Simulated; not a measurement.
# Quasiparticle gap of Te2Mo (layers cut from the bulk crystal)

How far does one-shot GW move the PBEsol gap of Te2Mo (layers cut from the bulk crystal)?

Calculated with an electronic-structure code; PBEsol, then G0W0 on it, plane waves, PAW.

This is a report of a sequence of runs, with most program output left out.

In doubt: masses and optical values from hybrid runs of this build are listed as unsure (in some of the runs), which bears on the screening that GW takes from such a start.

## 1. The starting structure

The cell holds 9 atoms: 6 Te and 3 Mo. Cell: a = 3.518 Å, b = 3.518 Å, c = 62.400 Å, α = 90.0°, β = 90.0°, γ = 120.0°. It derives from Te2Mo. Regions: layer 1, 3 atoms (2 Te and 1 Mo); layer 2, 3 atoms (2 Te and 1 Mo); layer 3, 3 atoms (2 Te and 1 Mo). Vacuum lies along c.

The start is a generated structure, not a measured one. At the settings of the band run the largest force is still 0.12 eV/Å. Spin-orbit coupling is left out unless a step names it. The Coulomb interaction is cut off across the vacuum.

The logs state that the PAW files were generated under PBE.

## 2. Relaxation

The structure is relaxed first.

This step: DFT, PBEsol-D3(BJ), plane waves, PAW; PAW set soft_1.

Contents of input.yaml:

```yaml
crystal:
  lattice:
    - [3.5182, 0.0, 0.0]
    - [-1.7591, 3.0468505756, 0.0]
    - [0.0, 0.0, 62.4]
  atoms:
    - { symbol: Te, position: [0.33333333, 0.66666667, 0.3591443225] }
    - { symbol: Mo, position: [0.66666667, 0.33333333, 0.388032051] }
    - { symbol: Te, position: [0.33333333, 0.66666667, 0.4169197795] }
    - { symbol: Te, position: [0.66666667, 0.33333333, 0.4711122715] }
    - { symbol: Mo, position: [0.33333333, 0.66666667, 0.5] }
    - { symbol: Te, position: [0.66666667, 0.33333333, 0.5288877285] }
    - { symbol: Te, position: [0.33333333, 0.66666667, 0.5830802205] }
    - { symbol: Mo, position: [0.66666667, 0.33333333, 0.611967949] }
    - { symbol: Te, position: [0.33333333, 0.66666667, 0.6408556775] }
  periodic: [true, true, false]
kpoints:
  mp_grid: { grid: [9, 9, 1] }
hamiltonian:
  xc: pbesol
  dispersion: d3bj
  pseudopotentials: { kind: paw, paw: { folder: soft_1 }, xc_functional: pbe }
scf:
  occupations: { method: fermi_dirac, width: 0.02 }
relax:
  f_tol: 0.01
  max_steps: 100
  cell: {}
output:
  write_density: true
  write_potential: true
  elf: true
  volumetric_format: npy
```

Run with:

```
$ dft run input.yaml --threads 2 --pin off --max-ram 73728MiB --backend cuda --events-out ev --progress --plain --runs-dir out --devices 1 --max-vram 13GiB
```

Wall time 15 s (1 × NVIDIA H100 80GB HBM3 (shared by 6 runs) with 2 threads of AMD EPYC 7R13 (Zen 3), shared host); peak memory 1.1 GiB; 16 s of CPU time.

The steps of the relaxation:

```
step  energy less that of the first step (eV)  largest force component (eV/Å)  volume (Å³)
   1                                   0.0000                          0.2500       668.89
   2                                  -0.1152                          0.2016       611.55
   3                                  -0.2315                          0.1161       639.70
   4                                  -0.2343                          0.0116       638.65
   5                                  -0.2343                          0.0013       638.58
  6*                                  -0.2321                          0.0013       638.58
```

Relaxation steps marked * repeat the geometry before them on a plane-wave basis chosen anew for their cell, so energy and pressure can jump there.

The run keeps the 12 symmetry operations that it works with, so distortions that break them were not tested.

```
cell as run  before  after  change
      a (Å)   3.518  3.438  -2.3 %
      b (Å)   3.518  3.438  -2.3 %
```

The atoms that moved most (Å, along periodic axes as changes of fractional coordinates times the final cell, across vacuum about the mean position):

```
atom     dx     dy      dz  length
 Te3  0.000  0.000   0.336   0.336
 Te7  0.000  0.000  -0.336   0.336
 Mo2  0.000  0.000   0.320   0.320
 Mo8  0.000  0.000  -0.320   0.320
 Te1  0.000  0.000   0.308   0.308
 Te9  0.000  0.000  -0.308   0.308
 Te6  0.000  0.000   0.012   0.012
 Te4  0.000  0.000  -0.012   0.012
```

The program's warnings for this run: band table not solved further; xc potential rough in thin density.

## 3. Bands along the symmetry lines

Levels along a band path and on the mesh show where this functional puts the band edges.

This step: DFT, PBEsol, plane waves, PAW; PAW set soft_1.

The cell differs from the one that the last finished run ended in (c 62.400 → 57.100 Å).

Contents of input.yaml:

```yaml
crystal:
  lattice:
    - [3.4375629515, 0.0, 0.0]
    - [-1.7187814758, 2.9770168431, 0.0]
    - [0.0, 0.0, 57.1]
  atoms:
    - { symbol: Te, position: [0.3333333333, 0.6666666667, 0.3514616188] }
    - { symbol: Mo, position: [0.6666666667, 0.3333333333, 0.3832417998] }
    - { symbol: Te, position: [0.3333333333, 0.6666666667, 0.415090619] }
    - { symbol: Te, position: [0.6666666667, 0.3333333333, 0.4682266718] }
    - { symbol: Mo, position: [0.3333333333, 0.6666666667, 0.5] }
    - { symbol: Te, position: [0.6666666667, 0.3333333333, 0.5317733282] }
    - { symbol: Te, position: [0.3333333333, 0.6666666667, 0.584909381] }
    - { symbol: Mo, position: [0.6666666667, 0.3333333333, 0.6167582002] }
    - { symbol: Te, position: [0.3333333333, 0.6666666667, 0.6485383812] }
  periodic: [true, true, false]
kpoints:
  mp_grid: { grid: [6, 6, 1] }
  band_path:
    path:
      - [0, 0, 0]
      - [0.5, 0, 0]
      - [0.3333333333333, 0.3333333333333, 0]
      - [0, 0, 0]
    npoints: 10
hamiltonian:
  xc: pbesol
  pseudopotentials: { kind: paw, paw: { folder: soft_1 }, xc_functional: pbe }
scf:
  occupations: { method: fermi_dirac, width: 0.02 }
  n_extra_bands: 7
output:
  eigenvalues: true
  forces: true
  stress: true
  write_density: true
  write_potential: true
  elf: true
  volumetric_format: npy
```

It took 8 s on 1 × NVIDIA H100 80GB HBM3 (shared by 6 runs) with 2 threads; peak memory 1.2 GiB.

This step gave:

- filled bands: 69
- gap: 0.5329 eV
- valence top at: k = (0.033, 0.033, 0.000)
- conduction bottom at: k = (0.200, 0.200, 0.000)
- least direct gap: 1.093 eV
- cell height: 57.10 Å
- thickness between outer atoms: 16.96 Å
- ionisation potential (top face): 4.556 eV
- electron affinity (top face): 4.023 eV

Over mesh and path the gap is 0.533 eV, from k = (0.033, 0.033, 0.000) to k = (0.200, 0.200, 0.000). The least direct gap found is 1.093 eV, at k = (0.333, 0.333, 0.000).

The electronic bands at the labelled points (eV, zero at the top of the highest nominally filled band):

```
  point  band 66  band 67  band 68  band 69  band 70  band 71  band 72  band 73
      Γ    -1.07    -1.07    -0.03    -0.02     2.93     2.93     3.00     3.00
halfway    -1.19    -1.16    -1.14    -1.05     1.12     1.30     1.55     1.79
      M    -1.19    -0.67    -0.44    -0.26     1.29     1.33     1.36     1.40
halfway    -1.89    -0.71    -0.53    -0.39     1.19     1.28     1.34     1.52
      K    -2.05    -0.54    -0.39    -0.22     0.87     1.00     1.00     1.02
halfway    -1.14    -0.96    -0.83    -0.76     0.65     0.93     1.30     1.56
      Γ    -1.07    -1.07    -0.03    -0.02     2.93     2.93     3.00     3.00
```

Electrostatic potential energy in the ca plane at fractional y = 0.667, with atoms of Te and Mo within 0.2 Å of it. With pseudopotentials it is smooth inside the atoms' cores, unlike the true potential.

Values in eV, 5 rows by 16 columns, each cell a mean:
```
  0   0   0   0   0   0  -2  -4 -10 -12  -4  -3  -2 -14 -11  -4
  0   0   0   0   0  -1  -6 -13  -8  -9 -11  -9  -2  -9  -9 -11
  0   0   0   0   0  -1 -21 -25 -12  -7 -26 -25  -3  -3 -10 -39
  0   0   0   0   0  -1 -22 -14 -14  -8 -20 -22  -3  -2 -12 -41
  0   0   0   0   0  -1 -12 -25  -8  -7 -22 -17  -2  -6  -8 -24
```
Columns run along c (16.0 Å, from fractional 0.23 to 0.51 of the cell; values clipped at the 3rd and 97th percentile), rows up along a (3.4 Å). Atoms in or near the plane, at fractional coordinates: Te at (0.35, 0.33), Te at (0.42, 0.33), Mo at (0.50, 0.33).

Valence density in the ca plane at fractional y = 0.667, with atoms of Te and Mo within 0.2 Å of it. It is the smooth field of the valence electrons, not physical close to the nuclei.

Ten steps, logarithmic in the rise over the least value, from '0' (0 e/Å³) to '9' (15 e/Å³), each cell a mean:
```
00000000000000000011122233222111101122322211
00000000000000000011111233221111001123322211
00000000000000000112222222222221100122222222
00000000000000001234432222223443211112222344
00000000000000001357863211235785311011123577
00000000000000002379984211247997421001124688
00000000000000002369974211237996321001123678
00000000000000001246643221234664211011222466
00000000000000000123322222222332110112222233
```
Columns run along c (16.0 Å, from fractional 0.23 to 0.51 of the cell), rows up along a (3.4 Å). Atoms in or near the plane, at fractional coordinates: Te at (0.35, 0.33), Te at (0.42, 0.33), Mo at (0.50, 0.33).

## 4. G0W0 on the 6×6×1 mesh

G0W0 replaces the xc potential by a self-energy built once from the orbitals of the start. Levels are corrected in the window of bands that the input names, at points of the mesh.

This step: G0W0 on PBEsol, plane waves, PAW; PAW set soft_1.

input.yaml, the sections that differ from step 3:

```yaml
kpoints:
  mp_grid: { grid: [6, 6, 1] }
scf:
  occupations: { method: fixed }
  convergence: { dr2_threshold: 1.0e-10 }
gw:
  n_empty_bands: 777
  ecut_chi: 70.0
  qp_bands: [v3, c3]
  qp_kpoints: band_edges
  screening: { model: contour_deformation }
# crystal, hamiltonian: as in step 3
# output: removed
```

Wall time 47 s (1 × NVIDIA H100 80GB HBM3 (shared by 6 runs) with 2 threads); peak memory 3.2 GiB; 63 s of CPU time.

This step gave:

```yaml
bands_summed: 846
plane_waves_in_the_screening_matrix: 803
q_points_in_the_mesh: 36
g0w0_gap_over_the_corrected_points: 0.8970 eV
k_of_the_valence_top: 0, 0, 0
k_of_the_conduction_bottom: 0.1667, 0.1667, 0
starting_gap_on_the_mesh: 0.6738 eV
z_at_the_valence_top: 0.7335
z_at_the_conduction_bottom: 0.7357
least_direct_g0w0_gap_over_the_corrected_points: 1.243 eV
```

Over all 7 irreducible mesh points the G0W0 gap is 0.897 eV, from k = Γ to k = (0.167, 0.167, 0.000). The PBEsol gap of this run on the mesh is 0.674 eV. The two states that bound the G0W0 gap lie that far apart at the start, so the correction of the gap is 0.897 − 0.674 = +0.223 eV.

Labels follow the order of the start: v1 is the top filled band, c1 the lowest empty one; levels that stay degenerate share a row, the window can cut a multiplet, doubted levels are not marked in this list, bands outside the window were not corrected, and the list may be a part of the corrected levels. Levels before and after the correction, in eV, zero at the valence-band top of each column:

```
           conduction bottom  valence top
Kohn-Sham               0.67         0.00
     G0W0               0.90         0.00
```

```
                        level  occupation  energy (eV)
Kohn-Sham                Γ v3           2       -1.048
Kohn-Sham                Γ v2           2       -0.003
Kohn-Sham                Γ v1           2        0.000
Kohn-Sham             Γ c1-c2           0        2.955
Kohn-Sham                Γ c3           0        3.021
Kohn-Sham  (0.167 0.167 0) v3           2       -0.937
Kohn-Sham  (0.167 0.167 0) v2           2       -0.809
Kohn-Sham  (0.167 0.167 0) v1           2       -0.734
Kohn-Sham  (0.167 0.167 0) c1           0        0.674
Kohn-Sham  (0.167 0.167 0) c2           0        0.958
Kohn-Sham  (0.167 0.167 0) c3           0        1.319
     G0W0                Γ v3           2       -0.980
     G0W0                Γ v2           2       -0.148
     G0W0                Γ v1           2        0.000
     G0W0             Γ c1-c2           0        3.180
     G0W0                Γ c3           0        3.235
     G0W0  (0.167 0.167 0) v3           2       -0.967
     G0W0  (0.167 0.167 0) v2           2       -0.834
     G0W0  (0.167 0.167 0) v1           2       -0.736
     G0W0  (0.167 0.167 0) c1           0        0.897
     G0W0  (0.167 0.167 0) c2           0        1.231
     G0W0  (0.167 0.167 0) c3           0        1.610
```

The parts of the quasiparticle energy for the two states that bound the G0W0 gap, in eV on the run's own scale (QP = start + Σx + Σc − Vxc, with Σc at the quasiparticle energy):

```
             edge                      k  band   start       Σx      Σc      Vxc      Z      QP
      valence top                      Γ    69  −4.579  −18.484   0.388  −18.333  0.734  −4.342
conduction bottom  (0.167, 0.167, 0.000)    70  −3.905  −13.425  −3.254  −17.139  0.736  −3.445
```

## 5. Spin-orbit coupling

This run has two-component orbitals with spin-orbit coupling.

This step: DFT, PBEsol with spin-orbit coupling, plane waves, PAW; PAW set soft_1.

Edit input.yaml of step 4 so:

```diff
@@ -18,13 +18,26 @@
   mp_grid: { grid: [6, 6, 1] }
+  band_path:
+    path:
+      - [0.0, 0.0, 0.0]
+      - [0.5, 0.0, 0.0]
+      - [0.3333333333, 0.3333333333, 0.0]
+      - [0.0333333333, 0.0333333333, 0.0]
+      - [0.2, 0.2, 0.0]
+    npoints: 1
 hamiltonian:
   xc: pbesol
-  pseudopotentials: { kind: paw, paw: { folder: soft_1 }, xc_functional: pbe }
+  pseudopotentials: { kind: paw_fr, paw: { folder: soft_1 }, xc_functional: pbe }
 scf:
-  occupations: { method: fixed }
-  convergence: { dr2_threshold: 1.0e-10 }
-gw:
-  n_empty_bands: 777
-  ecut_chi: 70.0
-  qp_bands: [v3, c3]
-  qp_kpoints: band_edges
-  screening: { model: contour_deformation }
+  occupations: { method: fermi_dirac, width: 0.02 }
+  n_extra_bands: 14
+magnetization:
+  noncollinear: true
+  spin_orbit: true
+output:
+  eigenvalues: true
+  forces: true
+  stress: true
+  write_density: true
+  write_potential: true
+  elf: true
+  volumetric_format: npy
```

Run time: 9.8 s. Hardware: 1 × NVIDIA H100 80GB HBM3 (shared by 6 runs) with 2 threads; peak memory 1.8 GiB.

This step gave:

* gap: 0.5487 eV
* valence top at: Γ
* conduction bottom at: k = (0.200, 0.200, 0.000)
* least direct gap: 1.018 eV
* cell height: 57.10 Å
* thickness between outer atoms: 16.96 Å
* ionisation potential (top face): 4.551 eV
* electron affinity (top face): 4.003 eV

Over mesh and listed points the gap is 0.549 eV, from k = Γ to k = (0.200, 0.200, 0.000). The least direct gap found is 1.018 eV, at k = (0.333, 0.333, 0.000). PBEsol+SOC against PBEsol: 0.549 − 0.533 = +0.016 eV. Mesh, set of files and cutoff are the same, but the valence top lies at another k point, so this need not be the shift of one pair of states. The spin-orbit run sees mesh and listed points alone, so its gap is an upper bound: the coupling can move an edge off these points, the more so as this crystal has no centre of inversion, and the change over the zone, its sign included where it is small, is not known. The program's warnings for this run: xc potential rough in thin density.

## 6. Side by side

Each gap is the least one over the points named; times are wall times on shared hosts, not benchmarks. A G0W0 time includes the run's own self-consistent start. Runs with listed points see these and the mesh alone, so an edge that moves elsewhere is missed. Rows marked * are further runs, not shown as steps, whose inputs differ from the G0W0 step on the same start in the columns given; solver thresholds can differ too.

```
       level   mesh       files, cutoff  bands summed, screening                         points  gap (eV)            valence top      conduction bottom  least direct gap (eV)   time
      PBEsol  6×6×1  soft_1 PAW, 420 eV                        -                  mesh and path     0.533  (0.033, 0.033, 0.000)  (0.200, 0.200, 0.000)                  1.093    8 s
  PBEsol+SOC  6×6×1  soft_1 PAW, 420 eV                        -         mesh and listed points     0.549                      Γ  (0.200, 0.200, 0.000)                  1.018  9.8 s
G0W0@PBEsol*  6×6×1  soft_1 PAW, 420 eV               379, 38 eV  all 7 irreducible mesh points     0.832                      Γ  (0.167, 0.167, 0.000)                  1.192   32 s
 G0W0@PBEsol  6×6×1  soft_1 PAW, 420 eV               846, 70 eV  all 7 irreducible mesh points     0.897                      Γ  (0.167, 0.167, 0.000)                  1.243   47 s
```

## 7. Summary of results

```yaml
pbesol_gap_over_mesh_and_path: 0.533 eV, from k = (0.033, 0.033, 0.000) to k = (0.200, 0.200, 0.000)
g0w0_pbesol_gap_over_all_7_irreducible_mesh_points: 0.897 eV, from k = Γ to k = (0.167, 0.167, 0.000)
pbesol_soc_gap_over_mesh_and_listed_points: 0.549 eV
gw_settings: 6×6×1 mesh, 777 empty bands, screening to 70 eV, PAW set soft_1 files
known_limits: finite bands, screening cutoff and k mesh; no spin-orbit coupling in G0W0; screening cutoff under 40 eV in some runs
```

In words: Over all 7 irreducible mesh points the G0W0 gap is 0.897 eV, from k = Γ to k = (0.167, 0.167, 0.000). The PBEsol gap of this run on the mesh is 0.674 eV. The two states that bound the G0W0 gap lie that far apart at the start, so the correction of the gap is 0.897 − 0.674 = +0.223 eV. The valence state moves by −4.342 − (−4.579) = +0.237 eV and the conduction state by −3.445 − (−3.905) = +0.460 eV, on the run's own scale; with 379 bands the edge states move by +0.619 and +0.777 eV, so the split between the edges depends on the bands and cutoff. Over mesh and path, PBEsol puts the valence top at k = (0.033, 0.033, 0.000) and conduction bottom at k = (0.200, 0.200, 0.000), where no G0W0 correction was computed. The G0W0 gap over the whole zone is therefore not known from this run; at its settings it can only be equal to or under the 0.897 eV found, and no correction is carried over from another point. For the start itself the gap is 0.533 eV over mesh and path and 0.674 eV on the mesh of the G0W0 run. From 379 bands and 38 eV to 846 bands and 70 eV the gap moves by 0.897 − 0.832 = +0.065 eV; bands and screening cutoff rise together, so their parts are not told apart. Two runs can't test a law of convergence, so the limit is not known. G0W0 on other starts in this series, not shown as steps and not all at these settings: 1.018 eV on HSE06 (6×6×1, soft_1 PAW, 430 bands, 42 eV). PBEsol+SOC against PBEsol: 0.549 − 0.533 = +0.016 eV. Mesh, set of files and cutoff are the same, but the valence top lies at another k point, so this need not be the shift of one pair of states. The spin-orbit run sees mesh and listed points alone, so its gap is an upper bound: the coupling can move an edge off these points, the more so as this crystal has no centre of inversion, and the change over the zone, its sign included where it is small, is not known. What spin-orbit coupling does to the G0W0 levels was not computed, so no sum with the G0W0 gap is formed. The G0W0 runs are scalar-relativistic. No pair of G0W0 runs that differ in the mesh alone is shown (6×6×1 is a supercell whose nearest images lie 21 Å apart), so the error from the mesh is not known here. G0W0 is shown with one set of atomic data (soft_1 PAW), so the error from the files is not known here. A screening cutoff under 40 eV is crude: G0W0@PBEsol with 379 bands at 38 eV.

[Paths, hosts, dates, memory and timing lines, banners, echoed tables and standing remarks are left out of the program output.]

[Logs are printed without paths, hosts, clocks, repeated set-up lines and the standing remarks that a program may print on its own settings, such as how far it seeks lower states.]

[Runs of the session that timed out or met a known fault of the program may be left out.]

[Cells called generated may have been cut or substituted from an entry of the Crystallography Open Database or the Materials Project.]

[Hosts, paths, dates, database ids (printed as entryN), source tags and the programs' standing remarks are cut or masked in the printed files.]
